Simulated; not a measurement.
# The substitutional impurity Y_Zr in ZrO2 (P2_1/c) at charge +1, part 2 of 2

One charge state (+1) of a substitutional impurity in ZrO2 (P2_1/c), run in a cell of 96 host atoms with 1 Zr taken out and 1 Y put in.

Plane-wave PAW DFT, r2SCAN; relaxation and single points of a defect supercell at fixed charge in a uniform background.

So far: Starting point; Relaxing the atoms, r2SCAN.

## Step 3: Levels and charges at this geometry

Level of this step: plane-wave PAW DFT, r2SCAN; single point of a charged defect supercell on the structure relaxed with r2SCAN; PAW set soft_1.

The relaxed structure is kept and the sampling changed to a 2×2×2 shifted mesh. This run also reports how far each state near the gap is spread, and the spin density at the nuclei.

The sampling is now a 2×2×2 shifted mesh.

qp1_M2.point/input.yaml

```yaml
crystal:
  checkpoint: "../qp1_M2.relax.run"
  host: checkpoint
total_charge: 1
basis:
  ecutwfc: 500
  xc_grid: 2
hamiltonian:
  xc: r2scan
  pseudopotentials: { kind: paw, paw: { folder: soft_1 } }
kpoints:
  mp_grid: { grid: [2, 2, 2], shift: [0.5, 0.5, 0.5] }
magnetization:
  spin_polarized: true
  initial_magnetization: 2
  spin_locking: { lock_magnetization: hard }
scf:
  occupations: { method: fermi_dirac, width: 0.01 }
  max_iter: 60
output:
  forces: true
  eigenvalues: true
  charged_corrections:
    epsilon: [[5.41, 0.0, 0.17], [0.0, 5.46, 0.0], [0.17, 0.0, 5.06]]
    static_epsilon: [[24.57, 0.0, 1.56], [0.0, 22.75, 0.0], [1.56, 0.0, 17.9]]
    defect_position: [0.638072, 0.521056, 0.60488]
  eigenstates: { localisation: true }
  populations: true
  efg: {}
  band_densities: [{ bands: [v1, v1] }, { bands: [c1, c1] }]
  write_density: true
  write_potential: true
  volumetric_format: npy
  elf: true
checkpoint:
  read: "../qp1_M2.relax.run"
  write: "../qp1_M2.point.run"
  compress: false
  write_wavefunctions: false
  write_every: 100000
```

Run with:

```sh
dft run input.yaml --threads 4 --pin off --max-ram 15073MiB --backend cpu --events-out ev --progress --plain --runs-dir out
```

Numbers of over 12 decimals in the logs are rounded to 6 here.

The program printed:

```text
[...]
crystal.checkpoint: the structure is that of <dir>, a `relax` run, at its step 7: its result, under r2scan at a charge of 1 e; 96 atoms read, 0 with a starting moment; crystal.structure_sha256 for this input is
Y, Zr: output.efg is read without spin–orbit coupling, which moves field gradients at and beside such atoms by some per cent and up to a factor of two; PAW files take it under magnetization.noncollinear and magnetization.spin_orbit
[...]
Crystal: 96 atoms, lattice volume = 1132.759 Å³
Basis set: ecut = 500 eV, 28759 PW (Γ), exchange–correlation on 160×160×160 points (8 copies of the dense FFT grid, shifted against one another)
Bands: 480, of which v1, the nominal top of the filled ones, is band 383 counted from 1 (382 counted from 0)
Symmetry: 1 space group operations
[...]
k-points: 4 of 8 (time reversal used)
[...]
Stability of the state it starts from, as read at its close in the collinear treatment: not read, because the mixer in use, unlike msr1, does not test its closes by its own steps (another_mixer); its run was given moments
Starting moments: Σ|m| = 2 μB on 96 of 96 sites; this step starts from the density that it was given
[...]
SCF iter   9: F=-170496.173715 eV  HF=-170496.173715 eV  |F-HF|=4.42e-9  |Δ(HF+E_count)|=   3.33e-8  Δρ=5.03e-7 (↑4.62e-7 ↓5.03e-7)  dr2=6.85e-9  dr2_τ=1.49e-10  dr2_m=1.83e-10  M=2.000 μB ∫|m|=2.631 μB  ethr=9.10e-12  ⟨swp⟩=7.0  Hψ=19132  notcnv=0
SCF 1 converged in 9 iterations: F = -170496.173715 eV  dr2 = 6.85e-9
[...]
this state was not tested for a lower state beside it, because the mixer in use, unlike msr1, does not test its closes by its own steps (another_mixer; see scf.mixing.algorithm and scf.lower_state_search)
SCF converged after 9 iterations
Magnetization: 2.0000 μB (384.0000 up, 382.0000 down)
Absolute magnetization: 2.6311 μB (∫|ρ↑−ρ↓|, with the PAW one-centre terms)
[...]
Per-site moments (μB) at R_I (Å): [(-0.0043296, 0.848229), (-0.00299763, 0.849121), (-0.00314916, 0.849611), [... 93 left out ...]
Free energy (F): -170496.173715 eV
[...]
Internal energy: -170496.173696 eV  (E = F + TS)
E sigma→0 (E₀):  -170496.173705 eV
Entropy (-TS):   -0.000019 eV (-0.000 meV/atom)
Fermi energy:    9.885783 (↑ 12.035704, ↓ 9.885110) eV
[...]
--- Forces (eV/Å), atoms counted from 1 ---
  atom   1  Zr    -0.00356811     0.00676010    -0.00003030
  atom   2  Zr    -0.00416894     0.00855109     0.00084665
  [... 21 atoms left out ...]
  atom  24  O     -0.01162179    -0.00487668    -0.00182036
  [... 33 atoms left out ...]
  atom  58  O     -0.01000324    -0.00074681    -0.00810715
  [... 9 atoms left out ...]
  atom  68  O      0.00120913    -0.00435158     0.01199879
  [... 8 atoms left out ...]
  atom  77  O      0.00558756     0.00590128     0.00675185
  [... 8 atoms left out ...]
  atom  86  Zr     0.00099597     0.00448948     0.00056493
  [... 1 atom left out ...]
  atom  88  Y     -0.01117267     0.00533955     0.00552775
  [... 1 atom left out ...]
  atom  90  O     -0.00797775    -0.00184143    -0.00003906
  atom  91  O      0.00524867    -0.00234792     0.00520827
  [... 1 atom left out ...]
  atom  93  O     -0.00683842     0.00463158    -0.00775807
  [... 3 atoms left out ...]
  max |Σ_I F_I| component: 8.24e-4 eV/Å
--- PAW observables at the nuclei: V_zz in 10²¹ V/m², potentials from the cell's mean, atoms counted from 1 ---
  atom   1  Zr V_zz =    +5.645352   η = 0.1922   by run symmetry: allowed
            electrostatic potential = -5924.666522 V   contact ρ = 508398.514201 e/Å³   contact ρ_s (e/Å³): all electrons -0.060434, valence -0.067395
  [... 44 lines on atoms farther from the defect left out ...]
  atom  24  O  V_zz =    -2.723243   η = 0.5980   by run symmetry: allowed
[...]
atom  58  O  V_zz =    +0.770823   η = 0.3526   by run symmetry: allowed
[...]
atom  68  O  V_zz =    -1.981032   η = 0.5045   by run symmetry: allowed
[...]
atom  77  O  V_zz =    -3.017399   η = 0.8004   by run symmetry: allowed
[...]
atom  86  Zr V_zz =    +3.982319   η = 0.5956   by run symmetry: allowed
[...]
atom  88  Y  V_zz =    +5.489230   η = 0.0821   by run symmetry: allowed
[...]
atom  90  O  V_zz =    +2.277270   η = 0.5215   by run symmetry: allowed
[...]
atom  91  O  V_zz =    -1.559074   η = 0.4315   by run symmetry: allowed
[...]
atom  93  O  V_zz =    -2.457622   η = 0.4502   by run symmetry: allowed
[...]
F Makov-Payne    = n/a  (the rows are of the electrons' constant alone; dft place-levels tells what screens the charge)
[...]
--- Band table (eV; the first three rows and the last of 8) ---
[...]
[... further k-points left out ...]
--- Löwdin populations: 96 sites ---
  site symbol       q [e]    m [muB]
     0     Zr     10.4395    -0.0150
     1     Zr     10.4368    -0.0105
  [... 21 atoms left out ...]
    23      O      6.6606     0.0676
  [... 33 atoms left out ...]
    57      O      6.7185     0.0027
  [... 9 atoms left out ...]
    67      O      6.7214     0.0044
  [... 8 atoms left out ...]
    76      O      6.6572     0.1063
  [... 8 atoms left out ...]
    85     Zr     10.4292    -0.0121
  [... 1 atom left out ...]
    87      Y      9.8714    -0.0090
  [... 1 atom left out ...]
    89      O      6.6527     0.1026
    90      O      6.7312     0.0049
  [... 1 atom left out ...]
    92      O      6.7305     0.0046
  [... 3 atoms left out ...]
  spilling = 0.004064 (of n_electrons = 766.000000)
--- Band densities, each state counted as filled ---
  window                                       electrons  max residual (eV)  cut levels
  bands: [v1, v1]                    1.000000 + 1.000000             5.9e-5           0
  bands: [c1, c1]                    1.000000 + 1.000000             6.1e-5           0
```

It took 12 min on 4 threads of Arm Neoverse V2, shared host; peak memory 12 GiB.

Under r2SCAN at a 2×2×2 shifted mesh the largest force component on this structure is 0.02 eV/Å.

States next to the filling edge at the first k-point, on the run's own zero (eigenstates.tsv). The participation number counts the atoms that a state is spread over, of 96; bands count from 0.

```tsv
spin	band	energy (eV)	occupation	participation	largest share on	share
down	376	9.565	1.00	35.7	O42	0.08
down	377	9.601	1.00	32.8	O77	0.11
down	378	9.633	1.00	44.3	O90	0.05
down	379	9.661	1.00	40.6	O90	0.05
down	380	9.711	1.00	45.9	O77	0.06
down	381	9.796	1.00	37.0	O90	0.05
down	382	9.973	0.00	23.0	O71	0.06
down	383	10.019	0.00	22.2	O77	0.08
down	384	14.329	0.00	58.7	Zr4	0.03
down	385	14.415	0.00	61.0	Zr16	0.03
down	386	14.512	0.00	59.5	Zr4	0.03
up	378	9.498	1.00	53.3	O90	0.04
up	379	9.525	1.00	43.7	O77	0.07
up	380	9.578	1.00	43.6	O66	0.04
up	381	9.633	1.00	49.3	O24	0.06
up	382	9.717	1.00	30.2	O29	0.05
up	383	9.761	1.00	29.7	O77	0.05
up	384	14.333	0.00	58.5	Zr4	0.03
up	385	14.417	0.00	60.7	Zr16	0.03
up	386	14.510	0.00	59.4	Zr4	0.03
up	387	14.628	0.00	50.1	Zr2	0.04
up	388	14.646	0.00	44.2	Zr39	0.06
```

Under r2SCAN at the first k-point of a 2×2×2 shifted mesh, the highest filled state is spin down, spread over 37 of 96 atoms, and the lowest empty one, 0.18 eV above it, is spin down, spread over 23 of 96 atoms.

Löwdin populations of the atoms near the centre, and their excess over far atoms of the same element, which can also hold differences between inequivalent host sites (the log counts sites from 0):

```tsv
atom	distance from the centre (Å)	electrons	excess
Y88	0.05	9.871	-
O90	2.15	6.653	-0.062
O24	2.18	6.661	-0.054
O91	2.27	6.731	0.016
O77	2.28	6.657	-0.058
O68	2.28	6.721	0.006
O93	2.34	6.730	0.015
O58	2.36	6.719	0.004
```

The largest moments in the atoms' spheres: O77 0.09, O90 0.09, O71 0.08, O35 0.07, O48 0.07, O11 0.07 μB.

Isotropic hyperfine couplings from the contact spin densities (Fermi contact term with core polarisation, no dipolar part), the largest:

```tsv
atom	isotope	distance from the centre (Å)	contact spin density (e/Å³)	A (MHz)
O77	17O	2.28	0.102	-4.6
O90	17O	2.15	0.0996	-4.5
O71	17O	4.30	0.0903	-4.1
O35	17O	4.58	0.0832	-3.7
O48	17O	4.51	0.0809	-3.6
O11	17O	3.74	0.0801	-3.6
O95	17O	5.04	0.0763	-3.4
O41	17O	4.91	0.0759	-3.4
O72	17O	3.61	0.0754	-3.4
O17	17O	6.66	0.0747	-3.4
```

Spin density in the ab plane at fractional z = 0.605, through the centre, with atoms of Zr and O and Y within 0.45 Å of it.

Ten even steps from '_' (0.00 e/Å³) to '@' (0.11 e/Å³), each cell a mean:
```
________________________::++::______________________..::--
..______________________==@@--______________________..**%%
..________________________::::..______________________..::
__________________________________________________________
__________________________________________________________
__________________________________________________________
__..__________________________....________________________
__..__________________________....________________________
__________________________________________________________
__________________________________________________________
__________________________________________________________
__________________________________________________________
________________________::--..______________________..--==
..____________________..==##..______________________..##@@
..________________________....________________________..::
__________________________________________________________
__________________________________________________________
__________________________________________________________
__________________________________________________________
__..__________________________....________________________
__________________________________________________________
__________________________________________________________
__________________________________________________________
__________________________________________________________
```
Columns run along a (10.3 Å), rows up along b (10.5 Å). Atoms in or near the plane, at fractional coordinates: Zr at (0.36, 0.27), Zr at (0.14, 0.02), O at (0.45, 0.41), Zr at (0.36, 0.77), Zr at (0.14, 0.52), O at (0.46, 0.92), Zr at (0.86, 0.27), Zr at (0.64, 0.02), O at (0.97, 0.42), Zr at (0.86, 0.77), Y at (0.64, 0.52), O at (0.97, 0.91).

Valence density in the ab plane at fractional z = 0.605, through the centre, with atoms of Zr and O and Y within 0.45 Å of it. It is the smooth field of the valence electrons, not physical close to the nuclei.

Ten even steps from '_' (0.0 e/Å³) to '@' (5.3 e/Å³), each cell a mean:
```
::..::++**==..__________..----....--++++::____________::--
++..__....____________..==@@%%--____....____________..++@@
==..__________________..--**++::____________________..++##
..________________............__________________..........
________________..==++==..____________________::++++--..__
________________::++##++::__________________..--**##==..__
________________..::==--..____..______________::====::____
....________________________......______________..________
....__________________________..__________________________
____..::::..______________________..::::..________________
____--**##**::__________________..==**++--..______________
__..==######::__________________::++++**==..______________
::..::++**==..__________..::......--++++::____________::--
++..__....____________..==%%++..____....____________..**@@
==..__________________..==**==..____________________..++##
__________________............__________________..........
________________..==++==::____________________::++++--..__
________________::++##++::____________________--**##==..__
________________..--==--..____________________..====::____
....________________________......________________________
....________________________......________________________
____..::::..______________________..::::..________________
____--**##++::__________________..++####==..______________
__..==######::__________________::**####++..______________
```
Columns run along a (10.3 Å), rows up along b (10.5 Å). Atoms in or near the plane, at fractional coordinates: Zr at (0.36, 0.27), Zr at (0.14, 0.02), O at (0.45, 0.41), Zr at (0.36, 0.77), Zr at (0.14, 0.52), O at (0.46, 0.92), Zr at (0.86, 0.27), Zr at (0.64, 0.02), O at (0.97, 0.42), Zr at (0.86, 0.77), Y at (0.64, 0.52), O at (0.97, 0.91).

Electrostatic potential energy in the ab plane at fractional z = 0.605, through the centre, with atoms of Zr and O and Y within 0.45 Å of it. With pseudopotentials it is smooth inside the atoms' cores, unlike the true potential.

Values in eV, 13 rows by 16 columns, each cell a mean:
```
 -1 -13 -26  -6  11  14  10 -14  -2 -12 -25  -6  11  14  11 -10
  3  13  12  12  10   3   2 -10   5  13  12  13  10   4   3 -12
 15  16  16  12  -5 -36 -28   5  16  16  16  12  -6 -36 -27   5
 13  16  15  12  -1 -26 -19   7  13  16  15  12  -2 -28 -20   7
  8   9   6  10  12  10  11  14  11  11   8  11  12   9  11  14
  8 -22 -36 -14  11  15  16  16   9 -18 -32 -11  11  15  16  16
  4 -29 -42 -21   9  15  15   9   6 -28 -41 -19  10  15  15   7
 -6   5  -1   7  12  12   3 -21   3   5  -2   7  12  12   6 -23
 13  16  15  13   3 -17 -11   3  14  16  15  13   4 -16 -11   3
 15  16  16  12  -9 -41 -32   4  15  16  16  12  -7 -39 -33   3
  9  14  13  12   7  -6  -1  11   8  13  13  12   7  -5  -2  11
 10  -3 -13   2  12  14  15  15  11  -3 -14   1  12  14  15  15
  5 -34 -45 -25   9  15  16  15   5 -34 -45 -25   9  15  16  15
```
Columns run along a (10.3 Å; values clipped at the 3rd and 97th percentile), rows up along b (10.5 Å). Atoms in or near the plane, at fractional coordinates: Zr at (0.36, 0.27), Zr at (0.14, 0.02), O at (0.45, 0.41), Zr at (0.36, 0.77), Zr at (0.14, 0.52), O at (0.46, 0.92), Zr at (0.86, 0.27), Zr at (0.64, 0.02), O at (0.97, 0.42), Zr at (0.86, 0.77), Y at (0.64, 0.52), O at (0.97, 0.91).

From the caveats of place-levels on the r2SCAN run of this state at a 2×2×2 shifted mesh, each cut to its opening words:

- charge +1 (2 μB): it parts from the run at its places by a charge that spreads by about 4.6 Å along one vector (1.8 Å or more is wide), by its potential at epsilon [[5.41, 0, [...]
- charge +1 (2 μB): a band-filling correction moves a carrier to the host's band edge, which changes its energy by -0.032 eV
- charge +1 (2 μB): the far atoms show a dipole or second moment of the defect's charge, for which the correction takes or leaves out 0.075 eV: further moments aren't read, and [...]
- charge +1 (2 μB): its displacements don't fall off away from the defect: farther atoms stand 0.016 Å off the host's places
- charge +1 (2 μB): flagged: stability check not made

## Step 4: Outcome

```
charge                                                                 : +1
total moment                                                           : 2.00 μB, locked in the input
energy gained in the first finished relaxation of this state as set up : 2.67 eV, from the randomly displaced start
largest displacement from the ideal sites                              : 0.13 Å
neighbours of Y88                                                      : O 2.17, O 2.19, O 2.24, O 2.29, O 2.30, O 2.32, O 2.35 Å
move of Y88 off its site                                               : 0.05 Å
highest filled state at the first k-point                              : spin down, spread over 37 of 96 atoms
lowest empty state at the first k-point                                : 0.18 eV above it, spin down, spread over 23 of 96 atoms
largest moment in an atom's sphere                                     : 0.09 μB on O77; 1 other comes within a tenth of that
```

What this shows: At charge +1 the cell relaxes by 2.67 eV from its start (a figure that depends in part on that start) in its first finished relaxation; after the last one (r2SCAN) atoms stand up to 0.13 Å from the ideal sites; at the first k-point the highest filled state is spread over 37 of 96 atoms and the lowest empty one lies 0.18 eV above it. place-levels (r2SCAN) holds charge +1 at 2 μB (lowest) and 0 μB (0.09 eV over the lowest), and puts (+1/0) at -0.04 eV (with band filling) above the valence top, with a gap of 4.16 eV. The energy fell by 2.675 eV from the randomly displaced start; against the sites as typed, O68 ends farthest off, by 0.13 Å. Against a neutral run at the same places, place-levels reads the difference in charge as wide (4.63 Å where it is widest against the cell, wide from 1.82 Å); the carrier so read can be that of either run. Under r2SCAN at a 2×2×2 shifted mesh, the place-levels run that reads this state adds a band-filling term of -0.03 eV, which it does where it finds carriers beyond a band edge of the host. Under r2SCAN the spin or a carrier reads as spread out; as far as it is, those hyperfine couplings shrink as the cell grows and aren't those of a centre alone. What this leaves open: r2SCAN makes the gap too small and tends to spread out bound carriers.

[Logs are printed without paths, hosts, clocks, repeated set-up lines and the standing remarks that a program may print on its own settings, such as how far it seeks lower states.]

[Hosts, paths, dates, database ids (printed as entryN), source tags and the programs' standing remarks are cut or masked in the printed files.]

[A defect's name tells the site on which it was built; relaxed atoms can leave that site.]

[For some hosts the program warned that the k-mesh of the response run may be too coarse for force constants and the static dielectric constant; such warnings are not shown here.]
